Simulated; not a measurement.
# Magnetic state of CoO from several starts, part 2 of 2

Aim: find out whether CoO carries moments, and which collinear order costs least.

Plane-wave spin-polarised DFT; first run at PBE with U = 3.5 eV on Co d; each input names its own settings.

So far, largest site moment (μB): step 2 (run 1 (ferro +)) 2.59; step 3 (order 2, typed as antiferro q=(1/2,1/2,1/2) +−) 2.58; step 4 (run 3 (antiferro q=(0,1/2,0) +−)) 2.52.

### Step 5. Run 4 (antiferro q=(0,0,1/2) +−)

Level of this step: PBE with U = 3.5 eV on Co d; plane-wave spin-polarised DFT, collinear, PAW, self-consistent single point; PAW set soft_1.

The shells start from the occupation matrices of the lowest run so far, in the hope that the orders share one orbital state.

The cell is doubled to 4 atoms to hold this order.

This run holds the same structure in another cell (b 5.996 → 2.998 Å, c 2.998 → 5.996 Å).

input.yaml

```yaml
crystal:
  lattice:
    - [-1.508, 1.508, 2.1072475377]
    - [1.508, -1.508, 2.1072475377]
    - [3.016, 3.016, -4.2144950754]
  atoms:
    - { symbol: Co, position: [0.0, 0.0, 0.0], spin: 3.0 }
    - { symbol: Co, position: [0.0, 0.0, 0.5], spin: -3.0 }
    - { symbol: O, position: [0.5, 0.5, 0.0] }
    - { symbol: O, position: [0.5, 0.5, 0.5] }
magnetization:
  spin_polarized: true
kpoints:
  mp_grid: { grid: [10, 10, 5] }
hamiltonian:
  xc: pbe
  hubbard:
    occupation_matrices:
      a0_more:
        matrix:
          - [0.9919, -0.0002, 0.0, -0.0003, 0.0]
          - [-0.0002, 0.9976, 0.0, -0.0005, 0.0]
          - [0.0, 0.0, 0.9968, 0.0, -0.0004]
          - [-0.0003, -0.0005, 0.0, 0.9973, 0.0]
          - [0.0, 0.0, -0.0004, 0.0, 0.9924]
      a0_less:
        matrix:
          - [0.1874, -0.0892, 0.0, -0.1336, 0.0]
          - [-0.0892, 0.3342, 0.0, 0.4199, 0.0]
          - [0.0, 0.0, 0.959, 0.0, -0.1626]
          - [-0.1336, 0.4199, 0.0, 0.6781, 0.0]
          - [0.0, 0.0, -0.1626, 0.0, 0.1812]
    sites:
      - { site: 0, l: d, u_eff: 3.5, starting_ns: [{ spin: up, occupation_matrix: a0_more }, { spin: down, occupation_matrix: a0_less }] }
      - { site: 1, l: d, u_eff: 3.5, starting_ns: [{ spin: up, occupation_matrix: a0_less }, { spin: down, occupation_matrix: a0_more }] }
    projectors: ortho-atomic
  pseudopotentials: { kind: paw, paw: { folder: soft_1 } }
scf:
  occupations: { method: fermi_dirac, width: 0.05 }
  lower_state_search: "off"
checkpoint:
  write: ground.run
  compress: false
  write_wavefunctions: false
  write_every: 100000
```

Launch:

```
$ dft run input.yaml --threads 4 --pin off --max-ram 8192MiB --backend cpu --events-out ev --progress --plain --runs-dir out
```

Numbers of over 12 decimals in the logs are rounded to 6 here.

Log:

```text
[...]
Crystal: 4 atoms, lattice volume = 38.336 Å³
Basis set: ecut = 420 eV, 723 PW (Γ)
Bands: 32, of which v1, the nominal top of the filled ones, is band 23 counted from 1 (22 counted from 0)
Symmetry: 2 space group operations
k-points: 252 of 500
[...]
Starting moments: Σ|m| = 6 μB on 2 of 4 sites
[...]
Free energy (F): -11382.687201 eV
[...]
Internal energy: -11382.687201 eV  (E = F + TS)
E sigma→0 (E₀):  -11382.687201 eV
Entropy (-TS):   -0.000000 eV (-0.000 meV/atom)
Fermi energy:    14.516509 eV
[...]
--- Specified on-site occupations, and those of the state reported ---
  electrons in the specified blocks: 14.6318 specified, 14.5611 found
[...]
Occupation matrices written to <dir>
[key lines of the parts left out:]
SCF converged after 14 iterations
Magnetization: 0.0000 μB (23.0000 up, 23.0000 down)
```

The job ended after 14 s (4 threads of Arm Neoverse V1, shared host; peak memory 0.75 GiB; 52 s of CPU time).

The run ends antiferromagnetic, with moments up to 2.58 μB, 7.84 meV an atom above the first run in free energy.

### Step 6. Order 5, typed as ferro +

An open shell under U can end in several orbital states, so this order is run again from the occupation matrices of the lowest run so far.

Changes to input.yaml since step 5:

```diff
@@ -4,8 +4,6 @@
     - [1.508, -1.508, 2.1072475377]
-    - [3.016, 3.016, -4.2144950754]
+    - [1.508, 1.508, -2.1072475377]
   atoms:
     - { symbol: Co, position: [0.0, 0.0, 0.0], spin: 3.0 }
-    - { symbol: Co, position: [0.0, 0.0, 0.5], spin: -3.0 }
     - { symbol: O, position: [0.5, 0.5, 0.0] }
-    - { symbol: O, position: [0.5, 0.5, 0.5] }
 magnetization:
@@ -13,3 +11,3 @@
 kpoints:
-  mp_grid: { grid: [10, 10, 5] }
+  mp_grid: { grid: [10, 10, 10] }
 hamiltonian:
@@ -34,3 +32,2 @@
       - { site: 0, l: d, u_eff: 3.5, starting_ns: [{ spin: up, occupation_matrix: a0_more }, { spin: down, occupation_matrix: a0_less }] }
-      - { site: 1, l: d, u_eff: 3.5, starting_ns: [{ spin: up, occupation_matrix: a0_less }, { spin: down, occupation_matrix: a0_more }] }
     projectors: ortho-atomic
```

Log:

```text
[...]
Crystal: 2 atoms, lattice volume = 19.168 Å³
Basis set: ecut = 420 eV, 339 PW (Γ)
Bands: 17, of which v1, the nominal top of the filled ones, is band 12 counted from 1 (11 counted from 0)
Symmetry: 4 space group operations
k-points: 282 of 1000
[...]
Starting moments: Σ|m| = 3 μB on 1 of 2 sites
[...]
Free energy (F): -5691.359277 eV
[...]
Internal energy: -5691.359277 eV  (E = F + TS)
E sigma→0 (E₀):  -5691.359277 eV
Entropy (-TS):   -0.000000 eV (-0.000 meV/atom)
Fermi energy:    14.334679 eV
[...]
--- Specified on-site occupations, and those of the state reported ---
  electrons in the specified blocks: 7.3159 specified, 7.2848 found
[...]
Occupation matrices written to <dir>
[key lines of the parts left out:]
SCF converged after 12 iterations
Magnetization: 3.0000 μB (13.0000 up, 10.0000 down)
```

Wall time 3.9 s (4 threads); peak memory 0.42 GiB.

The run ends ferromagnetic, with moments up to 2.59 μB.

It ends on the same state as the earlier run of this order.

### Step 7. Run 6 (antiferro q=(1/2,1/2,1/2) +−)

An open shell under U can end in several orbital states, so this order is run again from the occupation matrices of the lowest run so far.

Changes to input.yaml since step 6:

```diff
@@ -2,7 +2,9 @@
   lattice:
-    - [-1.508, 1.508, 2.1072475377]
-    - [1.508, -1.508, 2.1072475377]
-    - [1.508, 1.508, -2.1072475377]
+    - [-3.016, 3.016, 4.2144950754]
+    - [0.0, 0.0, 4.2144950754]
+    - [0.0, 3.016, 0.0]
   atoms:
     - { symbol: Co, position: [0.0, 0.0, 0.0], spin: 3.0 }
+    - { symbol: Co, position: [0.5, 0.0, 0.0], spin: -3.0 }
+    - { symbol: O, position: [0.0, 0.5, 0.0] }
     - { symbol: O, position: [0.5, 0.5, 0.0] }
@@ -11,3 +13,3 @@
 kpoints:
-  mp_grid: { grid: [10, 10, 10] }
+  mp_grid: { grid: [5, 10, 10] }
 hamiltonian:
@@ -32,2 +34,3 @@
       - { site: 0, l: d, u_eff: 3.5, starting_ns: [{ spin: up, occupation_matrix: a0_more }, { spin: down, occupation_matrix: a0_less }] }
+      - { site: 1, l: d, u_eff: 3.5, starting_ns: [{ spin: up, occupation_matrix: a0_less }, { spin: down, occupation_matrix: a0_more }] }
     projectors: ortho-atomic
```

Log:

```text
[...]
Crystal: 4 atoms, lattice volume = 38.336 Å³
Basis set: ecut = 420 eV, 727 PW (Γ)
Bands: 32, of which v1, the nominal top of the filled ones, is band 23 counted from 1 (22 counted from 0)
Symmetry: 4 space group operations
k-points: 156 of 500
[...]
Starting moments: Σ|m| = 6 μB on 2 of 4 sites
[...]
Free energy (F): -11382.686303 eV
[...]
Internal energy: -11382.686303 eV  (E = F + TS)
E sigma→0 (E₀):  -11382.686303 eV
Fermi energy:    14.528583 eV
[...]
--- Specified on-site occupations, and those of the state reported ---
  electrons in the specified blocks: 14.6318 specified, 14.5611 found
[...]
Occupation matrices written to <dir>
[key lines of the parts left out:]
SCF converged after 13 iterations
Magnetization: 0.0000 μB (23.0000 up, 23.0000 down)
```

Wall time 8.8 s (4 threads); peak memory 0.58 GiB; 34 s of CPU time.

The run ends antiferromagnetic, with moments up to 2.58 μB, 8.06 meV an atom above the first run in free energy.

It ends on the same state as the earlier run of this order.

### Step 8. Ranking

Lowest of the starts tried; no proof of the ground state. Ranking, by row:

| typed order | final state | order kept | energy over the lowest (meV an atom) | energy (meV a magnetic atom) | largest moment (μB) | net moment (μB a cell) | atoms |
| --- | --- | --- | --- | --- | --- | --- | --- |
| antiferro q=(0,1/2,0) +- | antiferromagnetic | yes | 0 | 0 | 2.522 | 0 | 4 |
| ferro + | ferromagnetic | yes | 49.19 | 98.37 | 2.592 | 3 | 2 |
| antiferro q=(0,0,1/2) +- | antiferromagnetic | yes | 57.02 | 114 | 2.583 | 0 | 4 |
| antiferro q=(1/2,1/2,1/2) +- | antiferromagnetic | yes | 57.25 | 114.5 | 2.583 | 0 | 4 |

### Step 9. What came out

| Quantity | Value |
| --- | --- |
| lowest state found | antiferromagnetic (typed antiferro q=(0,1/2,0) +−) |
| largest site moment in that state | 2.52 μB |
| net moment a cell in that state | 0 μB |
| next state | ferromagnetic, 98.4 meV a magnetic atom higher |

Of the runs that finished, the antiferromagnetic state from the start «antiferro q=(0,1/2,0) +−» lies lowest, with moments up to 2.52 μB, 98 meV a magnetic atom below the next, a ferromagnetic state. The moments on Co change by no more than 3 % between the orders, so they keep their size.

To bear in mind: Only 4 distinct end states were reached, which is no proof of the ground state: further patterns and wavevectors are not in the ranking. The cell is a database entry; whether it is the phase that this substance takes at low temperature was not checked, so the results belong to this structure alone. The program's own search for lower states was off in the run that this rests on.

[Logs and program files are shortened in this print: banners, set-up blocks, solver, clock and traceback lines can be left out without a mark of their own.]

[Logs are printed without paths, hosts, clocks, repeated set-up lines and the standing remarks that a program may print on its own settings, such as how far it seeks lower states.]

[Hosts, paths, dates, database ids (printed as entryN), source tags and the programs' standing remarks are cut or masked in the printed files.]

[Where a cell is said to come from a database of computed structures, the database is the Materials Project.]
